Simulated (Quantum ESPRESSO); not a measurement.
# Collinear magnetic orders of KCo2Se2 with Quantum ESPRESSO

Aim: find out which collinear order of KCo2Se2 costs least.

Main program and level: Quantum ESPRESSO 7.5; LDA; plane waves with GBRV 1.5 LDA potentials, no spin-orbit coupling.

## (1) The starting structure

It takes space group I4/mmm (No. 139, tetragonal). The conventional cell has a = 3.898 Å, b = 3.898 Å, c = 13.341 Å, α = 90.00°, β = 90.00°, γ = 90.00°. Nearest to K lie 8 Se at 3.41 Å. Co has 4 Se at 2.35 Å nearest. Se has 4 Co at 2.35 Å and 4 K at 3.41 Å nearest. Farther neighbours and most contacts between anions are not listed.

The cell comes from Materials Project 2023-11-01, a database of computed structures, and need not be the stable phase.

## (2) Run 1 (ferro ++)

The signs are those of the starting moments on the seeded atoms, the atoms that are given a moment.

Contents of pw.in:

```
&CONTROL
  calculation = 'scf'
  prefix = 'pwscf'
  outdir = './tmp'
  pseudo_dir = './pseudo'
  disk_io = 'nowf'
/
&SYSTEM
  ibrav = 0
  nat = 5
  ntyp = 3
  ecutwfc = 40
  ecutrho = 280
  nbnd = 40
  occupations = 'smearing'
  smearing = 'fd'
  degauss = 0.00367493
  nspin = 2
  starting_magnetization(1) = 0
  starting_magnetization(2) = 0.1765
  starting_magnetization(3) = 0
/
&ELECTRONS
  conv_thr = 1d-08
  electron_maxstep = 150
  mixing_beta = 0.3
/
ATOMIC_SPECIES
K      39.0983 k_lda_v1.4.uspp.F.UPF
Co     58.9332 co_lda_v1.2.uspp.F.UPF
Se     78.9710 se_lda_v1.uspp.F.UPF
CELL_PARAMETERS angstrom
  -1.9488060000    1.9488060000    6.6702700000
   1.9488060000   -1.9488060000    6.6702700000
   1.9488060000    1.9488060000   -6.6702700000
ATOMIC_POSITIONS crystal
K       0.0000000000    0.0000000000    0.0000000000
Co      0.2500000000    0.7500000000    0.5000000000
Co      0.7500000000    0.2500000000    0.5000000000
Se      0.3490740000    0.3490740000    0.0000000000
Se      0.6509260000    0.6509260000    0.0000000000
K_POINTS automatic
8 8 8 0 0 0
```

Command:

```bash
OMP_NUM_THREADS=1 mpirun -n 4 pw.x -nk 4 -in pw.in > pw.out
```

The program printed:

```text
Program PWSCF v.7.5 starts

     Message from routine setup:
     using ibrav=0 with symmetry is DISCOURAGED, use correct ibrav instead

     K-points division:     npool     =       4
     Subspace diagonalization in iterative solution of the eigenvalue problem:

     G-vector sticks info
     --------------------
     sticks:   dense  smooth     PW     G-vecs:    dense   smooth      PW
     Sum        2921    1671    599                54131    23407    4983

     Using Slab Decomposition

     bravais-lattice index     =            0
     lattice parameter (alat)  =      13.6386  a.u.
     unit-cell volume          =     683.8128 (a.u.)^3
     number of atoms/cell      =            5
     number of atomic types    =            3
     number of electrons       =        55.00
     number of Kohn-Sham states=           40
     kinetic-energy cutoff     =      40.0000  Ry
     charge density cutoff     =     280.0000  Ry
     scf convergence threshold =      1.0E-08
     mixing beta               =       0.3000
     number of iterations used =            8  plain     mixing
     Exchange-correlation= SLA  PZ   NOGX NOGC
                           (   1   1   0   0   0   0   0)

     celldm(1)=  13.638560  celldm(2)=   0.000000  celldm(3)=   0.000000
     celldm(4)=   0.000000  celldm(5)=   0.000000  celldm(6)=   0.000000

     crystal axes: (cart. coord. in units of alat)
               a(1) = (  -0.270022   0.270022   0.924217 )
               a(2) = (   0.270022  -0.270022   0.924217 )
               a(3) = (   0.270022   0.270022  -0.924217 )

     reciprocal axes: (cart. coord. in units 2 pi/alat)
               b(1) = ( -0.000000  1.851702  0.540999 )
               b(2) = (  1.851702 -0.000000  0.540999 )
               b(3) = (  1.851702  1.851702  0.000000 )

     PseudoPot. # 1 for K  read from file:
     k_lda_v1.4.uspp.F.UPF
     Pseudo is Ultrasoft + core correction, Zval =  9.0
     Generated by new atomic code, or converted to UPF format
     Using radial grid of  841 points,  6 beta functions with:
                l(1) =   0
                l(2) =   0
                l(3) =   1
                l(4) =   1
                l(5) =   2
                l(6) =   2
     Q(r) pseudized with  6 coefficients,  rinner =    1.500   1.500   1.500
                                                       1.500   1.500

     PseudoPot. # 2 for Co read from file:
     co_lda_v1.2.uspp.F.UPF
     Pseudo is Ultrasoft + core correction, Zval = 17.0
     Generated by new atomic code, or converted to UPF format
     Using radial grid of  863 points,  6 beta functions with:
                l(1) =   0
                l(2) =   0
                l(3) =   1
                l(4) =   1
                l(5) =   2
                l(6) =   2
     Q(r) pseudized with  8 coefficients,  rinner =    1.200   1.200   1.200
                                                       1.200   1.200

     PseudoPot. # 3 for Se read from file:
     se_lda_v1.uspp.F.UPF
     Pseudo is Ultrasoft + core correction, Zval =  6.0
     Generated by new atomic code, or converted to UPF format
     Using radial grid of  877 points,  6 beta functions with:
                l(1) =   0
                l(2) =   0
                l(3) =   1
                l(4) =   1
                l(5) =   2
                l(6) =   2
     Q(r) pseudized with  8 coefficients,  rinner =    1.300   1.300   1.300
                                                       1.300   1.300

     atomic species   valence    mass     pseudopotential
     K                 9.00    39.09830     K ( 1.00)
     Co               17.00    58.93320     Co( 1.00)
     Se                6.00    78.97100     Se( 1.00)

     Starting magnetic structure
     atomic species   magnetization
     K               0.000
     Co              0.176
     Se              0.000

     16 Sym. Ops., with inversion, found

   Cartesian axes

     site n.     atom                  positions (alat units)
         1        K      tau(   1) = (   0.0000000   0.0000000   0.0000000  )
         2        Co     tau(   2) = (   0.2700219   0.0000000   0.4621083  )
         3        Co     tau(   3) = (   0.0000000   0.2700219   0.4621083  )
         4        Se     tau(   4) = (   0.0000000  -0.0000000   0.6452400  )
         5        Se     tau(   5) = (  -0.0000000  -0.0000000   1.2031933  )

     number of k points=    59  Fermi-Dirac smearing, width (Ry)=  0.0037
                       cart. coord. in units 2pi/alat
        k(    1) = (   0.0000000   0.0000000   0.0000000), wk =   0.0019531
        k(    2) = (   0.2314627   0.2314627   0.0000000), wk =   0.0078125
        k(    3) = (   0.4629254   0.4629254   0.0000000), wk =   0.0078125
        k(    4) = (   0.6943882   0.6943882   0.0000000), wk =   0.0078125
        k(    5) = (  -0.9258509  -0.9258509   0.0000000), wk =   0.0039062
        [... 54 further k-points ...]

     Dense  grid:    54131 G-vectors     FFT dimensions: (  75,  75,  75)

     Smooth grid:    23407 G-vectors     FFT dimensions: (  60,  60,  60)

     Check: negative core charge=   -0.000015
     Generating pointlists ...
     new r_m :   0.1951 (alat units)  2.6606 (a.u.) for type    1
     new r_m :   0.1346 (alat units)  1.8355 (a.u.) for type    2
     new r_m :   0.1346 (alat units)  1.8355 (a.u.) for type    3

     Initial potential from superposition of free atoms

     starting charge      52.4971, renormalised to      55.0000
     Starting wfcs are   42 randomized atomic wfcs

     Self-consistent Calculation

     iteration #  1     ecut=    40.00 Ry     beta= 0.30
     Davidson diagonalization with overlap
     ethr =  1.00E-02,  avg # of iterations =  6.3

     total energy              =    -728.23708488 Ry
     estimated scf accuracy    <      31.73789498 Ry

     total magnetization       =     2.51 Bohr mag/cell
     absolute magnetization    =     3.19 Bohr mag/cell

     iteration #  2     ecut=    40.00 Ry     beta= 0.30
     Davidson diagonalization with overlap
     ethr =  1.00E-02,  avg # of iterations =  3.2

     total energy              =    -738.85184136 Ry
     estimated scf accuracy    <      37.00963257 Ry

     total magnetization       =     0.17 Bohr mag/cell
     absolute magnetization    =     0.32 Bohr mag/cell

     iteration #  3     ecut=    40.00 Ry     beta= 0.30
     Davidson diagonalization with overlap
     ethr =  1.00E-02,  avg # of iterations =  2.0

     total energy              =    -738.96764754 Ry
     estimated scf accuracy    <       5.36414368 Ry

     total magnetization       =     1.21 Bohr mag/cell
     absolute magnetization    =     1.29 Bohr mag/cell

     [... further iterations left out ...]

     iteration # 15     ecut=    40.00 Ry     beta= 0.30
     Davidson diagonalization with overlap
     ethr =  1.06E-07,  avg # of iterations =  2.8

     total energy              =    -740.20044903 Ry
     estimated scf accuracy    <       0.00000857 Ry

     total magnetization       =     2.18 Bohr mag/cell
     absolute magnetization    =     2.23 Bohr mag/cell

     iteration # 16     ecut=    40.00 Ry     beta= 0.30
     Davidson diagonalization with overlap
     ethr =  1.56E-08,  avg # of iterations =  6.4

     total energy              =    -740.20045616 Ry
     estimated scf accuracy    <       0.00000069 Ry

     total magnetization       =     2.17 Bohr mag/cell
     absolute magnetization    =     2.23 Bohr mag/cell

     iteration # 17     ecut=    40.00 Ry     beta= 0.30
     Davidson diagonalization with overlap
     ethr =  1.25E-09,  avg # of iterations =  4.8

     total energy              =    -740.20045651 Ry
     estimated scf accuracy    <       0.00000021 Ry

     total magnetization       =     2.17 Bohr mag/cell
     absolute magnetization    =     2.23 Bohr mag/cell

     iteration # 18     ecut=    40.00 Ry     beta= 0.30
     Davidson diagonalization with overlap
     ethr =  3.87E-10,  avg # of iterations =  2.8

     Magnetic moment per site  (integrated on atomic sphere of radius R)
     atom   1 (R=0.195)  charge=  8.0528  magn=  0.0198
     atom   2 (R=0.135)  charge= 15.3309  magn=  0.9631
     atom   3 (R=0.135)  charge= 15.3309  magn=  0.9631
     atom   4 (R=0.135)  charge=  3.3575  magn=  0.0390
     atom   5 (R=0.135)  charge=  3.3575  magn=  0.0390

     End of self-consistent calculation

     Number of k-points >= 100: set verbosity='high' to print the bands.

     the Fermi energy is     8.8542 ev

!    total energy              =    -740.20045657 Ry
     estimated scf accuracy    <          5.0E-09 Ry
     smearing contrib. (-TS)   =      -0.00224460 Ry
     internal energy E=F+TS    =    -740.19821197 Ry

     The total energy is F=E-TS. E is the sum of the following terms:
     one-electron contribution =    -659.93576196 Ry
     hartree contribution      =     350.45907059 Ry
     xc contribution           =    -132.14493636 Ry
     ewald contribution        =    -298.57658424 Ry

     total magnetization       =     2.17 Bohr mag/cell
     absolute magnetization    =     2.23 Bohr mag/cell

     convergence has been achieved in  18 iterations

=------------------------------------------------------------------------------=
   JOB DONE.
=------------------------------------------------------------------------------=
```

It took 4.1 min on 4 MPI ranks of Arm Neoverse V2, shared host; peak memory 0.83 GiB.

Spin moment in the atom's sphere by atom:

```
atom  spin moment in the atom's sphere (μB)
  K1                                  0.020
 Co2                                  0.963
 Co3                                  0.963
 Se4                                  0.039
 Se5                                  0.039
```

This step gave:

```
smearing term TS       : 0.03054 eV
magnetization          : 2.173 μB
absolute magnetization : 2.226 μB
final state            : ferromagnetic
```

## (3) Start 2: antiferro +−

Changes to pw.in since step 2:

```diff
@@ -10,6 +10,6 @@
   nat = 5
-  ntyp = 3
+  ntyp = 4
   ecutwfc = 40
   ecutrho = 280
-  nbnd = 40
+  nbnd = 37
   occupations = 'smearing'
@@ -20,3 +20,4 @@
   starting_magnetization(2) = 0.1765
-  starting_magnetization(3) = 0
+  starting_magnetization(3) = -0.1765
+  starting_magnetization(4) = 0
 /
@@ -29,3 +30,4 @@
 K      39.0983 k_lda_v1.4.uspp.F.UPF
-Co     58.9332 co_lda_v1.2.uspp.F.UPF
+Co1    58.9332 co_lda_v1.2.uspp.F.UPF
+Co2    58.9332 co_lda_v1.2.uspp.F.UPF
 Se     78.9710 se_lda_v1.uspp.F.UPF
@@ -37,4 +39,4 @@
 K       0.0000000000    0.0000000000    0.0000000000
-Co      0.2500000000    0.7500000000    0.5000000000
-Co      0.7500000000    0.2500000000    0.5000000000
+Co1     0.2500000000    0.7500000000    0.5000000000
+Co2     0.7500000000    0.2500000000    0.5000000000
 Se      0.3490740000    0.3490740000    0.0000000000
```

The program printed:

```text
[banner, memory and clock lines left out]
Program PWSCF v.7.5 starts

     Message from routine setup:
     using ibrav=0 with symmetry is DISCOURAGED, use correct ibrav instead

     bravais-lattice index     =            0
     lattice parameter (alat)  =      13.6386  a.u.
     unit-cell volume          =     683.8128 (a.u.)^3
     number of atoms/cell      =            5
     number of atomic types    =            4
     number of electrons       =        55.00
     number of Kohn-Sham states=           37
     kinetic-energy cutoff     =      40.0000  Ry
     charge density cutoff     =     280.0000  Ry
     scf convergence threshold =      1.0E-08
     mixing beta               =       0.3000
     number of iterations used =            8  plain     mixing
     Exchange-correlation= SLA  PZ   NOGX NOGC
                           (   1   1   0   0   0   0   0)

     celldm(1)=  13.638560  celldm(2)=   0.000000  celldm(3)=   0.000000
     celldm(4)=   0.000000  celldm(5)=   0.000000  celldm(6)=   0.000000

     crystal axes: (cart. coord. in units of alat)
               a(1) = (  -0.270022   0.270022   0.924217 )
               a(2) = (   0.270022  -0.270022   0.924217 )
               a(3) = (   0.270022   0.270022  -0.924217 )

     reciprocal axes: (cart. coord. in units 2 pi/alat)
               b(1) = ( -0.000000  1.851702  0.540999 )
               b(2) = (  1.851702 -0.000000  0.540999 )
               b(3) = (  1.851702  1.851702  0.000000 )

     PseudoPot. # 1 for K  read from file:
     k_lda_v1.4.uspp.F.UPF
     Pseudo is Ultrasoft + core correction, Zval =  9.0

     PseudoPot. # 2 for Co read from file:
     co_lda_v1.2.uspp.F.UPF
     Pseudo is Ultrasoft + core correction, Zval = 17.0

     PseudoPot. # 3 for Co read from file:
     co_lda_v1.2.uspp.F.UPF
     Pseudo is Ultrasoft + core correction, Zval = 17.0

     PseudoPot. # 4 for Se read from file:
     se_lda_v1.uspp.F.UPF
     Pseudo is Ultrasoft + core correction, Zval =  6.0

     atomic species   valence    mass     pseudopotential
     K                 9.00    39.09830     K ( 1.00)
     Co1              17.00    58.93320     Co( 1.00)
     Co2              17.00    58.93320     Co( 1.00)
     Se                6.00    78.97100     Se( 1.00)

     Starting magnetic structure
     atomic species   magnetization
     K               0.000
     Co1             0.176
     Co2            -0.176
     Se              0.000

      8 Sym. Ops. (no inversion) found

   Cartesian axes

     site n.     atom                  positions (alat units)
         1        K      tau(   1) = (   0.0000000   0.0000000   0.0000000  )
         2        Co1    tau(   2) = (   0.2700219   0.0000000   0.4621083  )
         3        Co2    tau(   3) = (   0.0000000   0.2700219   0.4621083  )
         4        Se     tau(   4) = (   0.0000000  -0.0000000   0.6452400  )
         5        Se     tau(   5) = (  -0.0000000  -0.0000000   1.2031933  )

     number of k points=    59  Fermi-Dirac smearing, width (Ry)=  0.0037
                       cart. coord. in units 2pi/alat
        k(    1) = (   0.0000000   0.0000000   0.0000000), wk =   0.0019531
        k(    2) = (   0.2314627   0.2314627   0.0000000), wk =   0.0078125
        k(    3) = (   0.4629254   0.4629254   0.0000000), wk =   0.0078125
        k(    4) = (   0.6943882   0.6943882   0.0000000), wk =   0.0078125
        k(    5) = (  -0.9258509  -0.9258509   0.0000000), wk =   0.0039062
        [... 54 further k-points ...]

     Dense  grid:    54131 G-vectors     FFT dimensions: (  75,  75,  75)

     Smooth grid:    23407 G-vectors     FFT dimensions: (  60,  60,  60)

     Check: negative core charge=   -0.000015
     Generating pointlists ...
     new r_m :   0.1951 (alat units)  2.6606 (a.u.) for type    1
     new r_m :   0.1346 (alat units)  1.8355 (a.u.) for type    2
     new r_m :   0.1346 (alat units)  1.8355 (a.u.) for type    3
     new r_m :   0.1346 (alat units)  1.8355 (a.u.) for type    4

     Initial potential from superposition of free atoms

     starting charge      52.4971, renormalised to      55.0000
     Starting wfcs are   42 randomized atomic wfcs

     Self-consistent Calculation

     iteration #  1     ecut=    40.00 Ry     beta= 0.30
     Davidson diagonalization with overlap
     ethr =  1.00E-02,  avg # of iterations =  5.3

     total energy              =    -728.64663036 Ry
     estimated scf accuracy    <      30.84337520 Ry

     total magnetization       =    -0.00 Bohr mag/cell
     absolute magnetization    =     3.39 Bohr mag/cell

     iteration #  2     ecut=    40.00 Ry     beta= 0.30
     Davidson diagonalization with overlap
     ethr =  1.00E-02,  avg # of iterations =  3.4

     total energy              =    -738.76816657 Ry
     estimated scf accuracy    <      36.25314563 Ry

     total magnetization       =    -0.00 Bohr mag/cell
     absolute magnetization    =     0.32 Bohr mag/cell

     [... further iterations left out ...]

     iteration # 34     ecut=    40.00 Ry     beta= 0.30
     Davidson diagonalization with overlap
     ethr =  1.90E-11,  avg # of iterations =  4.7

     total energy              =    -740.19076268 Ry
     estimated scf accuracy    <       0.00000002 Ry

     total magnetization       =     0.00 Bohr mag/cell
     absolute magnetization    =     0.00 Bohr mag/cell

     iteration # 35     ecut=    40.00 Ry     beta= 0.30
     Davidson diagonalization with overlap
     ethr =  1.90E-11,  avg # of iterations =  2.2

     Magnetic moment per site  (integrated on atomic sphere of radius R)
     atom   1 (R=0.195)  charge=  8.0536  magn=  0.0000
     atom   2 (R=0.135)  charge= 15.3360  magn= -0.0000
     atom   3 (R=0.135)  charge= 15.3359  magn=  0.0002
     atom   4 (R=0.135)  charge=  3.3499  magn=  0.0000
     atom   5 (R=0.135)  charge=  3.3499  magn=  0.0000

     End of self-consistent calculation

     Number of k-points >= 100: set verbosity='high' to print the bands.

     the Fermi energy is     8.9479 ev

!    total energy              =    -740.19076269 Ry
     estimated scf accuracy    <          8.7E-10 Ry
     smearing contrib. (-TS)   =      -0.00571355 Ry
     internal energy E=F+TS    =    -740.18504914 Ry

     The total energy is F=E-TS. E is the sum of the following terms:
     one-electron contribution =    -659.99739862 Ry
     hartree contribution      =     350.48025024 Ry
     xc contribution           =    -132.09131653 Ry
     ewald contribution        =    -298.57658424 Ry

     total magnetization       =     0.00 Bohr mag/cell
     absolute magnetization    =     0.00 Bohr mag/cell

     convergence has been achieved in  35 iterations
```

Elapsed: 6.8 min, on 4 MPI ranks; peak memory 0.82 GiB.

Spin moment in the atom's sphere by atom:

```
atom  spin moment in the atom's sphere (μB)
  K1                                 0.0000
 Co2                                 0.0000
 Co3                                 0.0002
 Se4                                 0.0000
 Se5                                 0.0000
```

This step gave:

| Quantity | Value |
| --- | --- |
| smearing term TS | 0.07774 eV |
| magnetization | 0 μB |
| absolute magnetization | 0 μB |
| final state | non-magnetic |

(Part 1 of 2 ends here.)

[Logs and program files are shortened in this print: banners, set-up blocks, solver, clock and traceback lines can be left out without a mark of their own.]

[Logs are printed without paths, hosts, clocks, repeated set-up lines and the standing remarks that a program may print on its own settings, such as how far it seeks lower states.]

[Hosts, paths, dates, database ids (printed as entryN), source tags and the programs' standing remarks are cut or masked in the printed files.]

[Where a cell is said to come from a database of computed structures, the database is the Materials Project.]
